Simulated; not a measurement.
# Phonons of MgH2 (Fm-3m) against volume

Aim: how the phonons of MgH2 (Fm-3m) shift with volume, and the thermal expansion that follows.

Method: DFT PBEsol, scalar-relativistic, plane waves, norm-conserving pseudopotentials.

### Step 1. The structure

It takes space group Fm-3m (No. 225, cubic). Conventional cell: a = 4.729 Å, b = 4.729 Å, c = 4.729 Å, α = 90.00°, β = 90.00°, γ = 90.00°. Mg has 8 H at 2.05 Å nearest. Nearest to H lie 4 Mg at 2.05 Å. Farther neighbours are not listed.

### Step 2. Response at finite wavevector

The cell comes from relaxations at this level that are not shown. Stability and thermal properties need the whole zone. Linear response on a 4×4×4 q mesh gives force constants as far as a supercell of that size would.

Input file input.yaml:

```yaml
crystal:
  lattice:
    - [0.0, 2.3644772613, 2.3644772613]
    - [2.3644772613, 0.0, 2.3644772613]
    - [2.3644772613, 2.3644772613, 0.0]
  atoms:
    - { symbol: Mg, position: [0.0, 0.0, 0.0] }
    - { symbol: H, position: [0.75, 0.75, 0.75] }
    - { symbol: H, position: [0.25, 0.25, 0.25] }
kpoints:
  mp_grid: { grid: [16, 16, 16] }
hamiltonian:
  xc: pbesol
  pseudopotentials: { kind: nc }
scf:
  occupations: { method: methfessel_paxton, width: 0.15 }
output:
  eigenvalues: true
phonons:
  method: dfpt
  qmesh: [4, 4, 4]
  temperatures: { t_max: 1000, t_step: 50 }
  qpath:
    path:
      - [[0.0, 0.0, 0.0], [0.5, 0.0, 0.5], [0.625, 0.25, 0.625]]
      - [[0.375, 0.375, 0.75], [0.0, 0.0, 0.0], [0.5, 0.5, 0.5], [0.5, 0.25, 0.75], [0.5, 0.0, 0.5]]
    npoints: 10
```

Started as:

```console
dft run input.yaml --threads 4 --pin off --max-ram 7168MiB --backend cpu --events-out ev --progress --plain --runs-dir out
```

Numbers of over 12 decimals in the logs are rounded to 6 here.

The program printed:

```text
Warning: phonons: the dynamical matrix that this run interpolates holds no multipole term above the dipole-dipole one, and a site of this crystal is no centre of inversion, so its interpolated transverse optical and acoustic branches and sound speeds can stay off near Gamma, and the density of states and the thermodynamics with them. What a run solves at a wave vector of phonons.qpoints, Gamma apart, where the deck admits one, is free of this, and under fd what a larger phonons.supercell samples
Engine: dft, aarch64-unknown-linux-gnu
Pseudopotentials: kind: nc
Pseudopotential: Mg, nc, valence charge 10, recommended cutoff 1142.878222 eV (normal), Mg.nc.paw (PseudoDojo's, or run here from an input of PseudoDojo's: the run reads no file of this project's for it)
Pseudopotential: H, nc, valence charge 1, recommended cutoff 979.609905 eV (normal), H.nc.paw (PseudoDojo's, or run here from an input of PseudoDojo's: the run reads no file of this project's for it)
Functional definition: PBEsol
  exchange = pbesol_x
  correlation = pbesol_c
Crystal: 3 atoms, lattice volume = 26.438 Å³
Basis set: ecut = 1142.878222 eV, 2277 PW (Γ), exchange–correlation on 80×80×80 points (8 copies of the dense FFT grid, shifted against one another)
Bands: 10, of which v1, the nominal top of the filled ones, is band 6 counted from 1 (5 counted from 0)
Symmetry: 48 space group operations
k-points: 145 of 4096
Non-local potential: Mg, projectors of the file, l = 0: 2, l = 1: 2
Non-local potential: H, projectors of the file, l = 0: 2, l = 1: 1
Initial density: superposition of atomic densities (chi_scale 0.1, normalization cell, long waves kept (reshape's long-wave potential 0.00 eV rms))
Initial wavefunctions: pseudopotential atomic-orbital guess
Functional: x = pbesol(κ = 0.804, μ = 0.123457), c = pbesol(β = 0.046)
SCF iter   1: F=—  HF=-1645.905635 eV  |F-HF|=—  |Δ(HF+E_count)|=         —  Δρ=8.41e-2  dr2=1.61e0  ethr=3.10e-3  ⟨swp⟩=5.8  Hψ=9785  notcnv=0
preconditioner: auto → none  [metal: Δε(μ)=0.082 eV  Ē_g=12.091 eV  σ=0.150 eV  W_gap=0.42  n_scr=8 (ndim 8)  ℏωp=14.4 eV  f_vac=0.000  D(μ)=0.12/eV (n_scr^D=0)  sad-step TF]
SCF iter   2: F=—  HF=-1645.527328 eV  |F-HF|=—  |Δ(HF+E_count)|=   3.78e-1  S|Δr|=    0.00e0  Δρ=4.55e-2  dr2=5.44e-1  ethr=3.10e-3  ⟨swp⟩=2.0  Hψ=3182  notcnv=0
SCF iter   3: F=—  HF=-1645.343622 eV  |F-HF|=—  |Δ(HF+E_count)|=   1.84e-1  S|Δr|=    0.00e0  Δρ=5.29e-3  dr2=2.55e-3  ethr=3.10e-3  ⟨swp⟩=2.5  Hψ=2432  notcnv=0  defer=1
SCF iter   4: F=—  HF=-1645.344881 eV  |F-HF|=—  |Δ(HF+E_count)|=   1.26e-3  S|Δr|=    0.00e0  Δρ=9.60e-4  dr2=1.05e-4  ethr=2.13e-5  ⟨swp⟩=2.3  Hψ=2117  notcnv=0  defer=1
SCF iter   5: F=—  HF=-1645.344861 eV  |F-HF|=—  |Δ(HF+E_count)|=   2.02e-5  S|Δr|=    0.00e0  Δρ=1.49e-4  dr2=5.36e-6  ethr=8.72e-7  ⟨swp⟩=2.3  Hψ=2260  notcnv=0  defer=1
SCF iter   6: F=—  HF=-1645.344859 eV  |F-HF|=—  |Δ(HF+E_count)|=   1.45e-6  S|Δr|=    0.00e0  Δρ=8.48e-6  dr2=1.24e-8  ethr=4.47e-8  ⟨swp⟩=1.9  Hψ=1661  notcnv=0  defer=1
SCF iter   7: F=—  HF=-1645.344858 eV  |F-HF|=—  |Δ(HF+E_count)|=   1.20e-6  S|Δr|=    0.00e0  Δρ=4.57e-7  dr2=2.52e-11  ethr=1.04e-10  ⟨swp⟩=2.2  Hψ=1859  notcnv=0  defer=1
SCF iter   8: F=-1645.344858 eV  HF=-1645.344858 eV  |F-HF|=4.55e-13  |Δ(HF+E_count)|=  1.36e-12  S|Δr|=    0.00e0  Δρ=5.20e-8  dr2=8.87e-14  ethr=1.00e-12  ⟨swp⟩=7.0  Hψ=7557  notcnv=0
SCF 1 converged in 8 iterations: F = -1645.344858 eV  dr2 = 8.87e-14
Initial density: read from a saved state, or passed on in memory by an earlier SCF of this step, an earlier step, the calling program or the single point that the run made first
iter 1 solved again at ethr=3.64e-8 eV; its pass at ethr=3.10e-3 eV (dr2=4.37e-6 eV) is discarded
SCF iter   1: F=—  HF=-1645.344857 eV  |F-HF|=—  |Δ(HF+E_count)|=         —  Δρ=3.36e-7  dr2=1.02e-11  ethr=3.64e-8  ⟨swp⟩=4.2  Hψ=15349  notcnv=0
eigensolver tolerance schedule: the retry pair's looser diagonalisation over-reported the residual by 428961.41 of it (diagonalisation noise at an unbounded share of the residual, at the tolerance the schedule requests for it); recorded, not acted on — ethr = c·dr2/N_el stays at c = 1.0e-1
preconditioner: auto → none  [insulator: Δε(μ)=0.104 eV  Ē_g=11.557 eV  σ=0.150 eV  W_gap=0.52  n_scr=8 (ndim 8)  ℏωp=14.4 eV  f_vac=0.000  D(μ)=0.27/eV (n_scr^D=0)  ε∞_Penn≈2.6]
SCF iter   2: F=—  HF=-1645.344858 eV  |F-HF|=—  |Δ(HF+E_count)|=   5.94e-7  S|Δr|=    0.00e0  Δρ=1.98e-7  dr2=3.70e-12  ethr=1.00e-12  ⟨swp⟩=3.7  Hψ=7107  notcnv=0
SCF iter   3: F=-1645.344858 eV  HF=-1645.344858 eV  |F-HF|=0.00e0  |Δ(HF+E_count)|=  2.27e-13  S|Δr|=    0.00e0  Δρ=1.24e-7  dr2=1.39e-12  ethr=1.00e-12  ⟨swp⟩=1.0  Hψ=3480  notcnv=0
SCF 2 converged in 3 iterations: F = -1645.344858 eV  dr2 = 1.39e-12
phonons: the bands overlap, so this run is a metal and interpolates without the dipole-dipole term. If the crystal is really an insulator or semiconductor, its LO-TO splitting is missing
NSCF: frozen V_eff on 145 k-points
WARN: eigensolver did not converge in 26 slots of this pass, the one above among them; of largest residual over every band (k=90): 1 band(s) unlocked (lowest unlocked band 9, counted from 0; max residual 2.51e-3 eV among the unlocked bands, 2.51e-3 eV over every band); of lowest unlocked band (k=1): band 9
NSCF: frozen V_eff on 349 k-points
DFPT response loops at q = (0, 0, 0) (fractional): preconditioner auto → Kerker (q_TF=auto, 2.392 Å⁻¹) (partly filled bands, converged f_vac=0.000); β = 1.00, the filter's whole step (`scf.mixing.beta` (0.50) is not read by the response loops under this deck's `scf.mixing.preconditioner`; to damp them name `kerker` or `kerker_dos`, under which they read `scf.mixing.beta`, and type it under 1.00, their step now; both keys bind the ground state too); Broyden in place of MSR1
NSCF: frozen V_eff on 4352 k-points
DFPT response loops at q = (0, 0, 0.25) (fractional): mixed as the last ones told, above
NSCF: frozen V_eff on 2196 k-points
DFPT response loops at q = (0, 0, -0.5) (fractional): mixed as the last ones told, above
NSCF: frozen V_eff on 2320 k-points
DFPT response loops at q = (0, 0.25, 0.25) (fractional): mixed as the last ones told, above
NSCF: frozen V_eff on 8192 k-points
DFPT response loops at q = (0, 0.25, -0.5) (fractional): mixed as the last ones told, above
phonons.qmesh, q = [0.0000, 0.2500, -0.5000]: its response loops start from zero, take more passes and end by a threshold: the memory limit or budget leaves too little room for the subspace of the ground state's own states beside the solves, or none could be made (phonons.method)
NSCF: frozen V_eff on 4352 k-points
DFPT response loops at q = (0, 0.25, -0.25) (fractional): mixed as the last ones told, above
NSCF: frozen V_eff on 1242 k-points
DFPT response loops at q = (0, -0.5, -0.5) (fractional): mixed as the last ones told, above
NSCF: frozen V_eff on 2320 k-points
DFPT response loops at q = (0.25, -0.5, -0.25) (fractional): mixed as the last ones told, above
SCF converged after 8 iterations
Stability not checked: this state was not tested for a lower state beside it, because cold or Methfessel-Paxton smearing, or corrected tetrahedra, fill the levels in a way that the test cannot read (fill_not_monotonic; see scf.lower_state_search)
Free energy (F): -1645.344858 eV
Harris-Foulkes:  -1645.344858 eV  (|F-HF|=4.55e-13)
Internal energy: -1645.344843 eV  (E = F + TS)
E sigma→0 (E₀):  -1645.344854 eV
Entropy (-TS):   -0.000015 eV (-0.005 meV/atom)
Fermi energy:    5.747622 eV
--- Per-component energies (eV) ---
  E_band       = -361.184304
  E_kinetic    = 954.032706
  E_local      = -1695.755771  (includes V_loc(G=0)·N_el)
  E_nonlocal   = -498.634048
  E_hartree    = 590.900730
  E_xc         = -231.727285
  E_vxc        = -302.628647  (∫ρ·V_xc dr)
  E_ewald      = -764.161176
  E_smearing   = -0.000015  (= −TS)
  E_closure    = -0.000000  (closes the sum)
  Σ components = -1645.344858   (vs F -1645.344858, Δ=0.00e0)
--- Band table (eV; the first three rows and the last of 145) ---
  k-point 0: bands = ["-70.3374", "-37.2781", "-37.2781", "-37.2781", "-4.3526", "6.8761", "15.1466", "15.1466", "15.1466", "17.7240"]
  k-point 1: bands = ["-70.3374", "-37.2789", "-37.2782", "-37.2782", "-4.2794", "6.7026", "14.7096", "15.0228", "15.0228", "17.9779"]
  k-point 2: bands = ["-70.3372", "-37.2812", "-37.2786", "-37.2786", "-4.0607", "6.1994", "13.9307", "14.7626", "14.7626", "17.3973"]
  k-point 144: bands = ["-70.3354", "-37.2921", "-37.2921", "-37.2858", "1.3079", "1.3079", "6.6034", "7.2236", "15.5997", "15.5997"]
--- Phonons (Γ-DFPT): 2 representative perturbations + reference (Σ response iterations 5) ---
  ASR residual: 1.194e-3 → 0.000e0 eV/Å²; symmetrization residual: 2.142e-6 eV/Å²
  ASR residual per site (eV/Å²): 1.19e-3 1.49e-7 1.49e-7
  Γ frequencies (cm⁻¹): 0.00 0.00 0.00 707.58 707.58 707.58 1123.54 1123.54 1123.54
--- Phonons (arbitrary-q DFPT): 8 irreducible q on the 4×4×4 mesh ---
  q = [0.0000, 0.0000, 0.0000] (star 1, of the zone-centre solve; hermiticity 1.25e-6, symmetrization 5.96e-15): -0.00 0.00 0.00 707.58 707.58 707.58 1123.54 1123.54 1123.54
  q = [0.0000, 0.0000, 0.2500] (star 8, 2 solved perturbations on 2176 of 4096 k-point pairs; hermiticity 2.20e-8, symmetrization 1.06e-12, the responses' own estimated error 1.3e-5 eV/Å²): 135.58 135.58 188.31 811.53 811.53 850.11 1077.74 1077.74 1089.17
  q = [0.0000, 0.0000, -0.5000] (star 4, 2 solved perturbations on 1098 of 4096 k-point pairs; hermiticity 2.43e-8, symmetrization 1.21e-12, the responses' own estimated error 1.3e-5 eV/Å²): 172.30 172.30 276.43 974.08 974.08 979.51 979.51 1029.30 1040.88
  q = [0.0000, 0.2500, 0.2500] (star 6, 4 solved perturbations in 3616 linear systems a pass and spin channel, the states on 1160 of 4096 k-point pairs; hermiticity 2.86e-8, symmetrization 7.82e-13, the responses' own estimated error 1.4e-5 eV/Å²): 86.40 86.40 251.13 565.69 565.69 797.72 1090.59 1159.77 1159.77
  q = [0.0000, 0.2500, -0.5000] (star 24, 4 solved perturbations in 12544 linear systems a pass and spin channel, the states on 4096 of 4096 k-point pairs; hermiticity 1.42e-6, symmetrization 4.58e-13): -376.96 178.10 220.56 278.32 649.33 688.82 1151.97 1160.61 1217.83
  q = [0.0000, 0.2500, -0.2500] (star 12, 4 solved perturbations in 6672 linear systems a pass and spin channel, the states on 2176 of 4096 k-point pairs; hermiticity 5.50e-8, symmetrization 6.72e-13, the responses' own estimated error 1.3e-5 eV/Å²): -150.23 174.01 264.05 329.43 899.88 922.87 1045.63 1085.30 1199.13
  q = [0.0000, -0.5000, -0.5000] (star 3, 4 solved perturbations in 1940 linear systems a pass and spin channel, the states on 621 of 4096 k-point pairs; hermiticity 3.73e-8, symmetrization 6.40e-13, the responses' own estimated error 1.3e-5 eV/Å²): -1276.12 197.14 197.14 333.19 333.19 355.71 1205.16 1205.16 1272.41
  q = [0.2500, -0.5000, -0.2500] (star 6, 4 solved perturbations in 3498 linear systems a pass and spin channel, the states on 1160 of 4096 k-point pairs; hermiticity 4.15e-8, symmetrization 1.38e-12, the responses' own estimated error 1.3e-5 eV/Å²): -612.04 -547.03 197.23 272.02 272.02 1007.61 1007.61 1236.29 1242.38
  sum rule: each row above includes the acoustic sum rule's correction from the zone centre's row sums; it moved no ω² by more than (3.65 cm⁻¹)²
  mesh force constants: q→R imaginary residual 6.19e-18; ASR residual 1.194e-3 → 0.000e0 eV/Å²; symmetrization residual 3.553e-15 eV/Å²
  interpolated dispersion: 62 rows × 9 modes
  density of states and harmonic sums: on the 24×24×24 q-mesh, interpolated from the force constants of a 4×4×4 supercell (no non-analytic term)
  largest difference from the sums on the solved wave vectors: F 4.80e-2 eV, S 7.72e-5 and C_V 2.90e-5 eV/K
  zero-point energy: 0.358696 eV/cell   skipped modes (ω ≤ 0): 206, of them read as no rigid motion or as one in doubt: 203 (5.054e-1 modes/cell left out, lowest -1276.12 cm⁻¹)   left out of the sums: 5.62e-2 of the cell's modes: C_V's classical limit lies that fraction below 3 k_B per atom; for a crystal, a wire or a layer, F and S can be off by more, and a phonons.interpolated_qmesh denser along its periods is the remedy for the sampling
```

Elapsed: 12 min, on 4 threads of Arm Neoverse V2, shared host; peak memory 6.2 GiB.

This step gave:

| Property | Result |
| --- | --- |
| volume per atom | 8.813 Å³ |
| gap on the k-mesh | 0 eV |
| sum-rule residual before enforcement | 0.001194 eV/Å² |
| lowest frequency on the path | -1276 cm⁻¹ |
| point group | m-3m |
| highest frequency on the path or at a solved wavevector | 1272 cm⁻¹ |
| highest optical mode at the zone centre (no LO-TO term) | 1124 cm⁻¹ |
| lowest optical zone-centre mode | 707.6 cm⁻¹ |
| lowest mode on the q mesh (acoustic modes at Γ apart) | -1276 cm⁻¹ |

Frequencies (cm⁻¹) solved at each irreducible wavevector; negative means imaginary. Frequencies by wavevector, by row:

| q in reciprocal lattice units | star | mode 1 | mode 2 | mode 3 | mode 4 | mode 5 | mode 6 | mode 7 | mode 8 | mode 9 |
| --- | --- | --- | --- | --- | --- | --- | --- | --- | --- | --- |
| 0 0 0 | 1 | 0 | 0 | 0 | 707.6 | 707.6 | 707.6 | 1124 | 1124 | 1124 |
| 0 0 0.25 | 8 | 135.6 | 135.6 | 188.3 | 811.5 | 811.5 | 850.1 | 1078 | 1078 | 1089 |
| 0 0 -0.5 | 4 | 172.3 | 172.3 | 276.4 | 974.1 | 974.1 | 979.5 | 979.5 | 1029 | 1041 |
| 0 0.25 0.25 | 6 | 86.4 | 86.4 | 251.1 | 565.7 | 565.7 | 797.7 | 1091 | 1160 | 1160 |
| 0 0.25 -0.5 | 24 | -377 | 178.1 | 220.6 | 278.3 | 649.3 | 688.8 | 1152 | 1161 | 1218 |
| 0 0.25 -0.25 | 12 | -150.2 | 174 | 264.1 | 329.4 | 899.9 | 922.9 | 1046 | 1085 | 1199 |
| 0 -0.5 -0.5 | 3 | -1276 | 197.1 | 197.1 | 333.2 | 333.2 | 355.7 | 1205 | 1205 | 1272 |
| 0.25 -0.5 -0.25 | 6 | -612 | -547 | 197.2 | 272 | 272 | 1008 | 1008 | 1236 | 1242 |

Symmetry leaves 8 wavevectors to solve. The lowest mode among them, the acoustic zeros apart, lies at q = (0, -0.5, -0.5) and is imaginary, 1276.1i cm⁻¹, so the energy falls along it.

### Step 3. Relaxing at another volume, volume ratio 0.97

The volume is scaled by 0.97 and held; symmetry leaves nothing to relax, so this is a single point. The modes can then be followed against volume.

input.yaml, the sections that differ from step 2:

```yaml
crystal:
  lattice:
    - [0.0, 2.3405920196, 2.3405920196]
    - [2.3405920196, 0.0, 2.3405920196]
    - [2.3405920196, 2.3405920196, 0.0]
  atoms:
    - { symbol: Mg, position: [0.0, 0.0, 0.0] }
    - { symbol: H, position: [0.75, 0.75, 0.75] }
    - { symbol: H, position: [0.25, 0.25, 0.25] }
output:
  forces: true
  stress: true
  eigenvalues: true
# kpoints, hamiltonian, scf: as in step 2
# phonons: removed
```

The program printed:

```text
[...]
Crystal: 3 atoms, lattice volume = 25.645 Å³
Basis set: ecut = 1142.878222 eV, 2229 PW (Γ), exchange–correlation on 80×80×80 points (8 copies of the dense FFT grid, shifted against one another)
Bands: 10, of which v1, the nominal top of the filled ones, is band 6 counted from 1 (5 counted from 0)
Symmetry: 48 space group operations
[...]
k-points: 145 of 4096
[...]
Internal energy: -1645.340165 eV  (E = F + TS)
E sigma→0 (E₀):  -1645.340147 eV
Entropy (-TS):   0.000024 eV (0.008 meV/atom)
Fermi energy:    6.012275 eV
[...]
--- Stress (GPa, compression-positive) ---
        1.950536      -0.000000      -0.000000
       -0.000000       1.950536       0.000000
       -0.000000      -0.000000       1.950536
  P = ⅓ Tr σ = 1.9505 GPa (19.505 kbar)
--- Band table (eV; the first three rows and the last of 145) ---
[...]
[key lines of the parts left out:]
SCF converged after 6 iterations
Free energy (F): -1645.340141 eV
```

The job ended after 1.8 s (4 threads; peak memory 0.39 GiB).

This step gave:

* pressure: 1.951 GPa
* volume per atom: 8.548 Å³

The run ends at a pressure of 1.95 GPa.

### Step 4. Phonons at the other volume, volume ratio 0.97

The phonons are repeated at this volume on the same k and q meshes.

input.yaml: that of step 3 with these lines changed.

```diff
@@ -17,4 +17,11 @@
 output:
-  forces: true
-  stress: true
   eigenvalues: true
+phonons:
+  method: dfpt
+  qmesh: [4, 4, 4]
+  temperatures: { t_max: 1000, t_step: 50 }
+  qpath:
+    path:
+      - [[0.0, 0.0, 0.0], [0.5, 0.0, 0.5], [0.625, 0.25, 0.625]]
+      - [[0.375, 0.375, 0.75], [0.0, 0.0, 0.0], [0.5, 0.5, 0.5], [0.5, 0.25, 0.75], [0.5, 0.0, 0.5]]
+    npoints: 10
```

The program printed:

```text
[...]
Crystal: 3 atoms, lattice volume = 25.645 Å³
Basis set: ecut = 1142.878222 eV, 2229 PW (Γ), exchange–correlation on 80×80×80 points (8 copies of the dense FFT grid, shifted against one another)
Bands: 10, of which v1, the nominal top of the filled ones, is band 6 counted from 1 (5 counted from 0)
Symmetry: 48 space group operations
k-points: 145 of 4096
[...]
SCF iter   1: F=—  HF=-1645.904523 eV  |F-HF|=—  |Δ(HF+E_count)|=         —  Δρ=8.63e-2  dr2=1.62e0  ethr=3.10e-3  ⟨swp⟩=5.8  Hψ=9788  notcnv=0
[...]
SCF iter   8: F=-1645.340141 eV  HF=-1645.340141 eV  |F-HF|=4.55e-13  |Δ(HF+E_count)|=  4.32e-12  S|Δr|=    0.00e0  Δρ=4.58e-8  dr2=8.06e-14  ethr=1.00e-12  ⟨swp⟩=6.9  Hψ=7474  notcnv=0
SCF 1 converged in 8 iterations: F = -1645.340141 eV  dr2 = 8.06e-14
[...]
SCF iter   3: F=-1645.340141 eV  HF=-1645.340141 eV  |F-HF|=4.55e-13  |Δ(HF+E_count)|=  2.27e-13  S|Δr|=    0.00e0  Δρ=1.04e-7  dr2=9.96e-13  ethr=1.00e-12  ⟨swp⟩=1.0  Hψ=3485  notcnv=0
SCF 2 converged in 3 iterations: F = -1645.340141 eV  dr2 = 9.96e-13
[...]
NSCF: frozen V_eff on 145 k-points
[...]
SCF converged after 8 iterations
[...]
Free energy (F): -1645.340141 eV
[...]
Internal energy: -1645.340165 eV  (E = F + TS)
E sigma→0 (E₀):  -1645.340147 eV
Entropy (-TS):   0.000024 eV (0.008 meV/atom)
Fermi energy:    6.012342 eV
[...]
--- Band table (eV; the first three rows and the last of 145) ---
[...]
ASR residual: 1.048e-3 → 0.000e0 eV/Å²; symmetrization residual: 1.898e-6 eV/Å²
  ASR residual per site (eV/Å²): 1.05e-3 1.57e-6 1.57e-6
  Γ frequencies (cm⁻¹): 0.00 0.00 0.00 748.73 748.73 748.73 1155.00 1155.00 1155.00
--- Phonons (arbitrary-q DFPT): 8 irreducible q on the 4×4×4 mesh ---
[...]
interpolated dispersion: 62 rows × 9 modes
[...]
```

Run time: 11 min. Hardware: 4 threads; peak memory 6 GiB; 43 min of CPU time.

This step gave:

| Property | Result |
| --- | --- |
| sum-rule residual before enforcement | 0.001048 eV/Å² |
| lowest frequency on the path | -1255 cm⁻¹ |
| highest frequency on the path or at a solved wavevector | 1301 cm⁻¹ |
| highest optical mode at the zone centre (no LO-TO term) | 1155 cm⁻¹ |
| lowest optical zone-centre mode | 748.7 cm⁻¹ |
| lowest mode on the q mesh (acoustic modes at Γ apart) | -1255 cm⁻¹ |

Frequencies (cm⁻¹) solved at each irreducible wavevector; negative means imaginary. Frequencies by wavevector, by row:

| q in reciprocal lattice units | star | mode 1 | mode 2 | mode 3 | mode 4 | mode 5 | mode 6 | mode 7 | mode 8 | mode 9 |
| --- | --- | --- | --- | --- | --- | --- | --- | --- | --- | --- |
| 0 0 0 | 1 | 0 | 0 | 0 | 748.7 | 748.7 | 748.7 | 1155 | 1155 | 1155 |
| 0 0 0.25 | 8 | 139.5 | 139.5 | 199.8 | 848.7 | 848.7 | 883.1 | 1110 | 1110 | 1120 |
| 0 0 -0.5 | 4 | 178.8 | 178.8 | 293.4 | 1007 | 1007 | 1013 | 1013 | 1057 | 1066 |
| 0 0.25 0.25 | 6 | 97.6 | 97.6 | 258.4 | 612.4 | 612.4 | 833.8 | 1119 | 1190 | 1190 |
| 0 0.25 -0.5 | 24 | -302.8 | 185.9 | 228.5 | 296 | 691.7 | 723.4 | 1183 | 1190 | 1246 |
| 0 0.25 -0.25 | 12 | -59.4 | 181.1 | 275.3 | 380.3 | 934.1 | 953.9 | 1078 | 1111 | 1229 |
| 0 -0.5 -0.5 | 3 | -1255 | 206.2 | 206.2 | 364.9 | 401.6 | 401.6 | 1236 | 1236 | 1301 |
| 0.25 -0.5 -0.25 | 6 | -583.2 | -496.6 | 206.3 | 283 | 283 | 1038 | 1038 | 1267 | 1271 |

The highest optical mode at the zone centre (no LO-TO term) is 1155.0 cm⁻¹, +31.5 cm⁻¹ against the base run.

(Continued in part 2 of 2.)

[Logs are printed without paths, hosts, clocks, repeated set-up lines and the standing remarks that a program may print on its own settings, such as how far it seeks lower states.]

[Hosts, paths, dates, database ids (printed as entryN), source tags and the programs' standing remarks are cut or masked in the printed files.]
